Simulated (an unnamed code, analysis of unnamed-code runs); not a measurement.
## Migration in ScOF (P2_1/c): V_O hop (2.6 Å), charge +2

How high is the barrier when O changes place in ScOF (P2_1/c)? The case: V_O hop (2.6 Å), charge +2, in a cell of 48 host atoms with 1 O taken out.

Method: plane-wave PAW DFT, PBEsol; nudged elastic band between two relaxed defect structures at fixed charge in a uniform background, in the unnamed code.

### Step 1. Starting point

The cell holds 47 atoms: 16 Sc, 15 O and 16 F. Cell: a = 9.451 Å, b = 8.407 Å, c = 9.451 Å, α = 109.8°, β = 114.3°, γ = 108.8°. It derives from ScOF (space group P2_1/c). Nearest the centre at fractional (0.500, 0.500, 0.500): O21 at 1.32 Å, Sc1 at 1.61 Å, Sc12 at 1.61 Å, F33 at 2.45 Å, F42 at 2.45 Å, O28 at 2.88 Å, O17 at 2.88 Å, O20 at 2.92 Å. The cell carries charge +2.

The cell's shortest repeat is 8.4 Å.

### Step 2. Relaxation of the start point, charge +2

The ends come first: from an unrelaxed start the top is counted from too high an energy, and the barrier comes out too low. Small random displacements break the symmetry of the ideal sites, so that the defect can distort if it gains by it. The charge of +2 is set by the electron count, and a uniform background keeps the cell neutral.

Contents of qp2_c48k1s.start/input.yaml:

```yaml
crystal:
  lattice:
    - [-6.0530124, 5.12448978, 5.14087464]
    - [4.25451339, -5.12448978, 5.1297129]
    - [6.0530124, 5.12448978, -5.14087464]
  atoms:
    - { symbol: Sc, position: [0.38002762, 0.48988169, 0.58187465] }
    - { symbol: Sc, position: [0.38002762, 0.98988169, 0.08187465] }
    - { symbol: Sc, position: [0.88002762, 0.48988169, 0.08187465] }
    - { symbol: Sc, position: [0.88002762, 0.98988169, 0.58187465] }
    - { symbol: Sc, position: [0.09199296, 0.26011831, 0.14014593] }
    - { symbol: Sc, position: [0.09199296, 0.76011831, 0.64014593] }
    - { symbol: Sc, position: [0.59199296, 0.26011831, 0.64014593] }
    - { symbol: Sc, position: [0.59199296, 0.76011831, 0.14014593] }
    - { symbol: Sc, position: [0.11997238, 0.01011831, 0.41812535] }
    - { symbol: Sc, position: [0.11997238, 0.51011831, 0.91812535] }
    - { symbol: Sc, position: [0.61997238, 0.01011831, 0.91812535] }
    - { symbol: Sc, position: [0.61997238, 0.51011831, 0.41812535] }
    - { symbol: Sc, position: [0.40800704, 0.23988169, 0.85985407] }
    - { symbol: Sc, position: [0.40800704, 0.73988169, 0.35985407] }
    - { symbol: Sc, position: [0.90800704, 0.23988169, 0.35985407] }
    - { symbol: Sc, position: [0.90800704, 0.73988169, 0.85985407] }
    - { symbol: O, position: [0.37907509, 0.27782221, 0.64495376] }
    - { symbol: O, position: [0.37907509, 0.77782221, 0.14495376] }
    - { symbol: O, position: [0.87907509, 0.27782221, 0.14495376] }
    - { symbol: O, position: [0.87907509, 0.77782221, 0.64495376] }
    - { symbol: O, position: [0.36713155, 0.47217779, 0.35125288] }
    - { symbol: O, position: [0.36713155, 0.97217779, 0.85125288] }
    - { symbol: O, position: [0.86713155, 0.47217779, 0.85125288] }
    - { symbol: O, position: [0.86713155, 0.97217779, 0.35125288] }
    - { symbol: O, position: [0.12092491, 0.22217779, 0.35504624] }
    - { symbol: O, position: [0.12092491, 0.72217779, 0.85504624] }
    - { symbol: O, position: [0.62092491, 0.22217779, 0.85504624] }
    - { symbol: O, position: [0.62092491, 0.72217779, 0.35504624] }
    - { symbol: O, position: [0.13286845, 0.02782221, 0.64874712] }
    - { symbol: O, position: [0.13286845, 0.52782221, 0.14874712] }
    - { symbol: O, position: [0.63286845, 0.02782221, 0.14874712] }
    - { symbol: F, position: [0.49316105, 0.30089664, 0.13499776] }
    - { symbol: F, position: [0.49316105, 0.80089664, 0.63499776] }
    - { symbol: F, position: [0.99316105, 0.30089664, 0.63499776] }
    - { symbol: F, position: [0.99316105, 0.80089664, 0.13499776] }
    - { symbol: F, position: [0.33410112, 0.44910336, 0.94226441] }
    - { symbol: F, position: [0.33410112, 0.94910336, 0.44226441] }
    - { symbol: F, position: [0.83410112, 0.44910336, 0.44226441] }
    - { symbol: F, position: [0.83410112, 0.94910336, 0.94226441] }
    - { symbol: F, position: [0.00683895, 0.19910336, 0.86500224] }
    - { symbol: F, position: [0.00683895, 0.69910336, 0.36500224] }
    - { symbol: F, position: [0.50683895, 0.19910336, 0.36500224] }
    - { symbol: F, position: [0.50683895, 0.69910336, 0.86500224] }
    - { symbol: F, position: [0.16589888, 0.05089664, 0.05773559] }
    - { symbol: F, position: [0.16589888, 0.55089664, 0.55773559] }
    - { symbol: F, position: [0.66589888, 0.05089664, 0.55773559] }
    - { symbol: F, position: [0.66589888, 0.55089664, 0.05773559] }
total_charge: 2
basis:
  ecutwfc: 420
  xc_grid: 2
hamiltonian:
  xc: pbesol
kpoints:
  mp_grid: { grid: [1, 1, 1], shift: [0.25, 0.25, 0.25] }
scf:
  occupations: { method: fixed }
  max_iter: 100
output:
  forces: true
relax:
  f_tol: 0.02
  max_steps: 70
  random_displacement: { amplitude: 0.03, seed: 2782 }
```

Command:

```sh
> dft run input.yaml --threads 8 --pin off --max-ram 14131MiB --backend cpu --events-out ev --progress --plain --runs-dir out
```

Numbers of over 12 decimals in the logs are rounded to 6 here.

The program printed:

```text
[... repeated set-up lines and file paths are left out, and long positions are rounded to six places ...]
The last accepted step is kept in <dir> (removed where the run ends without a failure and the disk answers)
Engine: dft, aarch64-unknown-linux-gnu
Pseudopotentials: kind: paw
Pseudopotential: Sc, paw, valence charge 11, recommended cutoff 420 eV (normal), Sc.paw
Pseudopotential: O, paw, valence charge 6, recommended cutoff 420 eV (normal), O.paw
Pseudopotential: F, paw, valence charge 7, recommended cutoff 420 eV (normal), F.paw
Functional definition: PBEsol
  exchange = pbesol_x
  correlation = pbesol_c
Crystal: 47 atoms, lattice volume = 542.398 Å³
Basis set: ecut = 420 eV, 10587 PW (Γ), exchange–correlation on 128×120×128 points (8 copies of the dense FFT grid, shifted against one another)
Bands: 235, of which v1, the nominal top of the filled ones, is band 188 counted from 1 (187 counted from 0)
Symmetry: 1 space group operations
k-points: 1
Non-local potential: Sc, projectors of the file, l = 0: 3, l = 1: 2, l = 2: 3, l = 3: 1
Non-local potential: O, projectors of the file, l = 0: 2, l = 1: 2, l = 2: 1
Non-local potential: F, projectors of the file, l = 0: 2, l = 1: 2, l = 2: 1
PAW form: soft (Blöchl's): semilocal exchange-correlation on the pseudo side does not see the compensation charge
PAW frozen core: Sc, regenerated for the run's functional, and the local potential with it (the file was generated under x = pbe(κ = 0.804, μ = 0.219515), c = pbe(β = 0.066725))
PAW frozen core: O, regenerated for the run's functional, and the local potential with it (the file was generated under x = pbe(κ = 0.804, μ = 0.219515), c = pbe(β = 0.066725))
PAW frozen core: F, regenerated for the run's functional, and the local potential with it (the file was generated under x = pbe(κ = 0.804, μ = 0.219515), c = pbe(β = 0.066725))
PAW one-centre angular grid: Sc, 590 points (default); XC on 64 Gauss nodes
PAW one-centre angular grid: O, 110 points (default); XC on 64 Gauss nodes
PAW one-centre angular grid: F, 110 points (default); XC on 64 Gauss nodes
Initial density: superposition of atomic densities (neutral atoms scaled as one to the charged cell's electrons: chi_scale 0, normalization atom), corrected by the library's trained network
Initial wavefunctions: pseudopotential atomic-orbital guess
Functional: x = pbesol(κ = 0.804, μ = 0.123457), c = pbesol(β = 0.046)
SCF iter   1: F=—  HF=-55116.072859 eV  |F-HF|=—  |Δ(HF+E_count)|=         —  Δρ=1.65e-2  dr2=6.24e0  ethr=1.77e-3  ⟨swp⟩=4.0  Hψ=723  notcnv=0  defer=45
preconditioner: auto → Resta (q_TF=auto, 2.567 Å⁻¹)  ε∞=3.8  [insulator: Δε(μ)=3.335 eV  Ē_g=17.525 eV  n_scr=154 (ndim 8)  ℏωp=29.6 eV  f_vac=0.061  ε∞_Penn≈3.8]
SCF iter   2: F=—  HF=-55114.611216 eV  |F-HF|=—  |Δ(HF+E_count)|=    1.46e0  Δρ=9.56e-3  dr2=1.79e0  ethr=1.66e-3  ⟨swp⟩=3.0  Hψ=257  notcnv=0  defer=45
SCF iter   3: F=—  HF=-55114.136170 eV  |F-HF|=—  |Δ(HF+E_count)|=   4.75e-1  Δρ=8.27e-3  dr2=3.67e-1  ethr=4.76e-4  ⟨swp⟩=4.0  Hψ=371  notcnv=0  defer=45
SCF iter   4: F=—  HF=-55114.062864 eV  |F-HF|=—  |Δ(HF+E_count)|=   7.33e-2  Δρ=3.40e-3  dr2=6.18e-2  ethr=9.75e-5  ⟨swp⟩=3.0  Hψ=363  notcnv=0  defer=45
SCF iter   5: F=—  HF=-55114.053632 eV  |F-HF|=—  |Δ(HF+E_count)|=   9.23e-3  Δρ=8.29e-4  dr2=4.46e-3  ethr=1.64e-5  ⟨swp⟩=2.0  Hψ=301  notcnv=0  defer=45
SCF iter   6: F=—  HF=-55114.054071 eV  |F-HF|=—  |Δ(HF+E_count)|=   4.39e-4  Δρ=5.88e-4  dr2=1.89e-3  ethr=1.19e-6  ⟨swp⟩=2.0  Hψ=366  notcnv=0  defer=45
SCF iter   7: F=—  HF=-55114.053934 eV  |F-HF|=—  |Δ(HF+E_count)|=   1.37e-4  Δρ=1.39e-4  dr2=8.58e-5  ethr=5.02e-7  ⟨swp⟩=2.0  Hψ=345  notcnv=0  defer=45
SCF iter   8: F=—  HF=-55114.053996 eV  |F-HF|=—  |Δ(HF+E_count)|=   6.26e-5  Δρ=9.54e-5  dr2=3.88e-5  ethr=2.28e-8  ⟨swp⟩=2.0  Hψ=365  notcnv=0  defer=45
SCF iter   9: F=-55114.053994 eV  HF=-55114.053994 eV  |F-HF|=5.08e-7  |Δ(HF+E_count)|=   2.60e-6  Δρ=1.96e-5  dr2=2.53e-6  ethr=2.66e-9  ⟨swp⟩=2.0  Hψ=743  notcnv=0
SCF 1 converged in 9 iterations: F = -55114.053994 eV  dr2 = 2.53e-6
  greatest PAW one-centre occupation: 0.998 electrons in one spin orbital (limit 2), on the Sc atom at site 7 (counted from 0), in its partial waves of l = 0
relax step   1: F+E_penalty+E_count = -55114.05399434 eV  Δ(F+E_penalty+E_count) = +0.000e0 eV  max|allowed force component| = 2.851e0 eV/Å  Δτ_max = 0.0000 Å  (9 SCF iters, dr2 threshold 1.00e-5 eV, accepted)
[... the SCF cycles and remarks between the steps are left out from here to the last step ...]
relax step   2: F+E_penalty+E_count = -55116.64464440 eV  Δ(F+E_penalty+E_count) = -2.591e0 eV  max|allowed force component| = 1.124e0 eV/Å  Δτ_max = 0.1934 Å  (7 SCF iters, dr2 threshold 1.00e-4 eV, accepted)
relax step   3: F+E_penalty+E_count = -55117.00491236 eV  Δ(F+E_penalty+E_count) = -3.603e-1 eV  max|allowed force component| = 1.866e-1 eV/Å  Δτ_max = 0.1518 Å  (7 SCF iters, dr2 threshold 7.89e-5 eV, accepted)
relax step   4: F+E_penalty+E_count = -55117.02916328 eV  Δ(F+E_penalty+E_count) = -2.425e-2 eV  max|allowed force component| = 5.261e-2 eV/Å  Δτ_max = 0.0622 Å  (7 SCF iters, dr2 threshold 2.18e-6 eV, accepted)
SCF iter   1: F=—  HF=-55117.032047 eV  |F-HF|=—  |Δ(HF+E_count)|=         —  Δρ=9.20e-4  dr2=3.08e-3  ethr=5.84e-6  ⟨swp⟩=3.0  Hψ=387  notcnv=0  defer=45
SCF iter   2: F=—  HF=-55117.031302 eV  |F-HF|=—  |Δ(HF+E_count)|=   7.45e-4  Δρ=4.36e-4  dr2=5.96e-4  ethr=8.19e-7  ⟨swp⟩=3.0  Hψ=385  notcnv=0  defer=45
SCF iter   3: F=—  HF=-55117.031179 eV  |F-HF|=—  |Δ(HF+E_count)|=   1.24e-4  Δρ=1.87e-4  dr2=1.54e-4  ethr=1.58e-7  ⟨swp⟩=2.0  Hψ=329  notcnv=0  defer=40
SCF iter   4: F=—  HF=-55117.031146 eV  |F-HF|=—  |Δ(HF+E_count)|=   3.28e-5  Δρ=4.70e-5  dr2=7.59e-6  ethr=4.09e-8  ⟨swp⟩=2.0  Hψ=303  notcnv=0  defer=40
SCF iter   5: F=—  HF=-55117.030829 eV  |F-HF|=—  |Δ(HF+E_count)|=   3.16e-4  Δρ=1.17e-5  dr2=6.89e-7  ethr=2.02e-9  ⟨swp⟩=2.0  Hψ=371  notcnv=0  defer=40
SCF iter   6: F=—  HF=-55117.030830 eV  |F-HF|=—  |Δ(HF+E_count)|=   2.25e-7  Δρ=8.47e-6  dr2=3.08e-7  ethr=2.66e-11  ⟨swp⟩=4.0  Hψ=717  notcnv=0
SCF iter   7: F=-55117.030830 eV  HF=-55117.030830 eV  |F-HF|=9.84e-9  |Δ(HF+E_count)|=   2.58e-8  Δρ=2.12e-6  dr2=2.01e-8  ethr=2.66e-11  ⟨swp⟩=3.0  Hψ=728  notcnv=0
SCF 5 converged in 7 iterations: F = -55117.030830 eV  dr2 = 2.01e-8
relax step   5: F+E_penalty+E_count = -55117.03082969 eV  Δ(F+E_penalty+E_count) = -1.666e-3 eV  max|allowed force component| = 9.599e-3 eV/Å  Δτ_max = 0.0129 Å  (7 SCF iters, accepted)
SCF converged after 7 iterations
Free energy (F): -55117.030830 eV
Harris-Foulkes:  -55117.030830 eV  (|F-HF|=9.84e-9)
Internal energy: -55117.030830 eV  (E = F + TS)
E sigma→0 (E₀):  -55117.030830 eV
Fermi energy:    6.945766 eV
--- Per-component energies (eV) ---
  E_band       = -2900.633633
  E_kinetic    = 10124.625457
  E_local      = -26363.309460  (includes V_loc(G=0)·N_el)
  E_nonlocal   = 3162.755982
  E_hartree    = 9343.436709
  E_xc         = -4025.823902
  E_vxc        = -5111.001558  (∫ρ·V_xc dr)
  E_paw        = -20269.149779  (= ΣΔE_a)
  E_vpaw       = -3400.648033  (= ΣTr[D̂ρ^β])
  E_aug_tail   = 0.069878  (compensation charges beyond the density's cutoff)
  E_ewald      = -27092.908516
  E_core_change = 3.272801  (= ΣΔE_core)
  E_smearing   = -0.000000  (= −TS)
  E_closure    = 0.000000  (closes the sum)
  E_deformation_potential = 35.272259  (in the stress; not in F)
  Σ components = -55117.030830   (vs F -55117.030830, Δ=0.00e0)
--- Forces (eV/Å), atoms counted from 1 ---
  atom   1  Sc     0.00540381     0.00221734     0.00569850
  atom   2  Sc    -0.00432800    -0.00959883    -0.00175216
  [... 9 atoms left out ...]
  atom  12  Sc     0.00272749    -0.00757234     0.00362457
  [... 1 atom left out ...]
  atom  14  Sc     0.00260820     0.00146773     0.00042324
  [... 2 atoms left out ...]
  atom  17  O     -0.00074590     0.00410503     0.00292181
  [... 2 atoms left out ...]
  atom  20  O      0.00008908     0.00347829    -0.00046775
  atom  21  O     -0.00216615     0.00087643     0.00099144
  [... 3 atoms left out ...]
  atom  25  O      0.00006582    -0.00346613    -0.00091423
  [... 2 atoms left out ...]
  atom  28  O     -0.00104693    -0.00000776     0.00134537
  [... 4 atoms left out ...]
  atom  33  F     -0.00092172    -0.00171650     0.00142442
  [... 8 atoms left out ...]
  atom  42  F     -0.00067207     0.00257455     0.00210804
  [... 5 atoms left out ...]
  max |Σ_I F_I| component: 3.87e-5 eV/Å
--- Relaxed structure (5 steps of the walk, 5 accepted, 0 SCFs on fresh bases) ---
  F+E_penalty+E_count = -55117.03082969 eV   max|allowed force component| = 9.599e-3 eV/Å
  atoms:
    - { symbol: Sc, position: [0.354651, 0.487394, 0.577298] }
    - { symbol: Sc, position: [0.385547, 0.991878, 0.085274] }
    [... 9 atoms left out ...]
    - { symbol: Sc, position: [0.619830, 0.507201, 0.395303] }
    [... 1 atom left out ...]
    - { symbol: Sc, position: [0.406559, 0.734305, 0.357954] }
    [... 2 atoms left out ...]
    - { symbol: O, position: [0.395404, 0.291199, 0.643577] }
    [... 2 atoms left out ...]
    - { symbol: O, position: [0.861998, 0.762035, 0.646287] }
    - { symbol: O, position: [0.381784, 0.475395, 0.370273] }
    [... 3 atoms left out ...]
    - { symbol: O, position: [0.115755, 0.223863, 0.356527] }
    [... 2 atoms left out ...]
    - { symbol: O, position: [0.619079, 0.717426, 0.347588] }
    [... 4 atoms left out ...]
    - { symbol: F, position: [0.483298, 0.794770, 0.633467] }
    [... 8 atoms left out ...]
    - { symbol: F, position: [0.530615, 0.236775, 0.397285] }
    [... 5 atoms left out ...]
```

Wall time 28 s (8 threads of Arm Neoverse N1, shared host); peak memory 1 GiB; 3.3 min of CPU time.

Step by step:

```csv
step,energy less that of the first step (eV),largest force component (eV/Å)
1,0.0000,2.8507
2,-2.5906,1.1239
3,-2.9509,0.1866
4,-2.9752,0.0526
5,-2.9768,0.0096
```

The atoms that moved most (Å, from the sites as typed, ahead of the random displacement, the mean shift of all atoms taken out):

```csv
atom,dx,dy,dz,length
F42,0.209,0.091,0.154,0.275
O23,0.087,-0.243,0.029,0.260
Sc16,0.082,0.148,0.164,0.236
Sc1,0.113,-0.144,-0.115,0.216
Sc7,-0.106,0.116,-0.148,0.216
Sc12,-0.152,-0.106,0.106,0.214
O20,0.042,-0.003,-0.171,0.176
O17,-0.053,0.005,0.164,0.172
```

Neighbours of O21 at the end:

```csv
atom,distance (Å)
Sc1,2.050
Sc12,2.078
Sc14,2.161
Sc5,2.189
F33,2.484
O25,2.631
O28,2.639
O30,2.718
```

Numbers from this step:

| Property | Result |
| --- | --- |
| free energy | -55117.0308 eV |
| r.m.s. move of the farther half of the atoms | 0.05091 Å |
| largest move from the ideal geometry of this structure, a common shift of the far atoms taken out | 0.2694 Å |

The relaxation gained 2.977 eV and ended with a largest force component of 0.0096 eV/Å.

### Step 3. Relaxation of the end point, charge +2

The end point is relaxed in the same cell and settings, so that the two energies compare. Atoms more than 3.2 Å from the middle of the hop start where the first relaxation left them, the nearer ones on or close to their ideal places, with small random displacements.

Contents of qp2_c48k1s.end/input.yaml:

```yaml
crystal:
  lattice:
    - [-6.0530124, 5.12448978, 5.14087464]
    - [4.25451339, -5.12448978, 5.1297129]
    - [6.0530124, 5.12448978, -5.14087464]
  atoms:
    - { symbol: Sc, position: [0.38002762, 0.48988169, 0.58187465] }
    - { symbol: Sc, position: [0.38603355, 0.99330821, 0.0852967] }
[... 4 atom lines left out ...]
    - { symbol: Sc, position: [0.59199296, 0.26011831, 0.64014593] }
[... 4 atom lines left out ...]
    - { symbol: Sc, position: [0.61997238, 0.51011831, 0.41812535] }
[... 1 atom line left out ...]
    - { symbol: Sc, position: [0.40800704, 0.73988169, 0.35985407] }
[... 1 atom line left out ...]
    - { symbol: Sc, position: [0.90800704, 0.73988169, 0.85985407] }
    - { symbol: O, position: [0.37907509, 0.27782221, 0.64495376] }
[... 2 atom lines left out ...]
    - { symbol: O, position: [0.87907509, 0.77782221, 0.64495376] }
    - { symbol: O, position: [0.632932, 0.528129, 0.648904] }
[... 3 atom lines left out ...]
    - { symbol: O, position: [0.12092491, 0.22217779, 0.35504624] }
[... 2 atom lines left out ...]
    - { symbol: O, position: [0.62092491, 0.72217779, 0.35504624] }
[... 4 atom lines left out ...]
    - { symbol: F, position: [0.49316105, 0.80089664, 0.63499776] }
[... 8 atom lines left out ...]
    - { symbol: F, position: [0.50683895, 0.19910336, 0.36500224] }
[... 4 atom lines left out ...]
    - { symbol: F, position: [0.66582438, 0.54755077, 0.0605949] }
total_charge: 2
basis:
  ecutwfc: 420
  xc_grid: 2
hamiltonian:
  xc: pbesol
kpoints:
  mp_grid: { grid: [1, 1, 1], shift: [0.25, 0.25, 0.25] }
scf:
  occupations: { method: fixed }
  max_iter: 100
output:
  forces: true
relax:
  f_tol: 0.02
  max_steps: 70
  random_displacement: { amplitude: 0.01, seed: 2782 }
```

The program printed:

```text
[...]
Crystal: 47 atoms, lattice volume = 542.398 Å³
Basis set: ecut = 420 eV, 10587 PW (Γ), exchange–correlation on 128×120×128 points (8 copies of the dense FFT grid, shifted against one another)
Bands: 235, of which v1, the nominal top of the filled ones, is band 188 counted from 1 (187 counted from 0)
Symmetry: 1 space group operations
k-points: 1
[...]
SCF iter   1: F=—  HF=-55115.471345 eV  |F-HF|=—  |Δ(HF+E_count)|=         —  Δρ=1.65e-2  dr2=6.28e0  ethr=1.77e-3  ⟨swp⟩=4.0  Hψ=723  notcnv=0  defer=44
[...]
SCF iter   9: F=-55113.458210 eV  HF=-55113.458209 eV  |F-HF|=2.48e-7  |Δ(HF+E_count)|=   9.78e-7  Δρ=2.13e-5  dr2=2.91e-6  ethr=2.66e-9  ⟨swp⟩=2.0  Hψ=743  notcnv=0
SCF 1 converged in 9 iterations: F = -55113.458210 eV  dr2 = 2.91e-6
[...]
[... 5 atoms left out ...]
  max |Σ_I F_I| component: 7.71e-5 eV/Å
--- Relaxed structure (5 steps of the walk, 5 accepted, 0 SCFs on fresh bases) ---
  F+E_penalty+E_count = -55117.03076476 eV   max|allowed force component| = 1.651e-2 eV/Å
  atoms:
    - { symbol: Sc, position: [0.379835, 0.492770, 0.605026] }
    - { symbol: Sc, position: [0.380449, 0.993517, 0.082896] }
[...]
- { symbol: Sc, position: [0.644977, 0.512532, 0.422916] }
    [... 1 atom left out ...]
    - { symbol: Sc, position: [0.410903, 0.767485, 0.361183] }
[...]
- { symbol: O, position: [0.380612, 0.282591, 0.652741] }
[...]
- { symbol: O, position: [0.883942, 0.776069, 0.643709] }
    - { symbol: O, position: [0.617841, 0.524687, 0.629999] }
[...]
- { symbol: O, position: [0.137634, 0.237971, 0.354003] }
    [... 2 atoms left out ...]
    - { symbol: O, position: [0.604230, 0.708786, 0.356737] }
    [... 4 atoms left out ...]
    - { symbol: F, position: [0.468880, 0.763436, 0.603089] }
    [... 8 atoms left out ...]
    - { symbol: F, position: [0.516320, 0.205136, 0.366851] }
    [... 5 atoms left out ...]
[key lines of the parts left out:]
SCF converged after 7 iterations
Free energy (F): -55117.030765 eV
Fermi energy:    6.945069 eV
```

Wall time 29 s (8 threads); peak memory 1 GiB.

Step by step:

```csv
step,energy less that of the first step (eV),largest force component (eV/Å)
1,0.0000,3.5735
2,-3.0143,1.5933
3,-3.5439,0.2295
4,-3.5713,0.0676
5,-3.5726,0.0165
```

The atoms that moved most (Å, from the sites as typed, ahead of the random displacement):

```csv
atom,dx,dy,dz,length
F33,-0.206,-0.097,-0.151,0.274
O30,-0.051,0.258,-0.024,0.264
O23,-0.050,0.257,-0.024,0.263
Sc5,-0.082,-0.153,-0.162,0.237
Sc14,0.107,-0.121,0.151,0.221
Sc12,-0.113,0.139,0.118,0.214
Sc1,0.153,0.102,-0.104,0.211
O25,-0.041,-0.002,0.174,0.179
```

Neighbours of O21 at the end:

```csv
atom,distance (Å)
Sc12,2.050
Sc1,2.078
Sc7,2.162
Sc16,2.190
F42,2.484
O20,2.631
O17,2.639
O23,2.719
```

Numbers from this step:

- free energy: -55117.0308 eV
- r.m.s. move of the farther half of the atoms: 0.05048 Å
- largest move from the ideal geometry of this structure, a common shift of the far atoms taken out: 0.2679 Å

The relaxation gained 3.573 eV and ended with a largest force component of 0.017 eV/Å. The end lies within 1 meV of the start.

[end of part 1 of 2]

[Logs are printed without paths, hosts, clocks, repeated set-up lines and the standing remarks that a program may print on its own settings, such as how far it seeks lower states.]

[Hosts, paths, dates, database ids (printed as entryN), source tags and the programs' standing remarks are cut or masked in the printed files.]
